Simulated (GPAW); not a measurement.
Computed results, one entry a study.

```
! title: Dielectric function and optical constants of RbCl
! method: DFT, PBE, plane-wave PAW (GPAW data sets), scalar-relativistic, RPA, optical limit (and 2 further levels or steps)
! program: GPAW 26.7.0
! settings of one run: response mesh 9×9×9, line width 0.15 eV, local field cutoff 50 eV, cutoff 500 eV, RPA kernel
! cost: 3 runs, 87 s in all on 1 thread of Arm Neoverse V1, shared host (the runs of this entry)
! notes: The database entry behind the starting cell differs from later determinations by our own check (about 0.5 % short). Excitons and phonon-assisted transitions are missing; PBE gaps are as a rule too small, which pulls the onset down and ε∞ up. Distinct maxima of Im ε, read by a parabola through the highest points, lie at 7.93 eV (2.2), 10.12 eV (2.3), 10.71 eV (2.4) and 11.19 eV (2.1).
! electronic dielectric constant ε∞, mean over x, y and z (by symmetry where fewer were run) (RPA): 2.20
! main peak of Im epsilon, first axis: 10.7 eV
CELL_PARAMETERS angstrom
0.00000 3.27400 3.27400
3.27400 0.00000 3.27400
3.27400 3.27400 0.00000
ATOMIC_POSITIONS crystal
Rb 0.00000 0.00000 0.00000
Cl 0.50000 0.50000 0.50000
```

[Machine, clock and banner lines and Python warnings are left out of the logs.]

[Logs are printed without paths, hosts, clocks, repeated set-up lines and the standing remarks that a program may print on its own settings, such as how far it seeks lower states.]

[Hosts, paths, dates, database ids (printed as entryN), source tags and the programs' standing remarks are cut or masked in the printed files.]
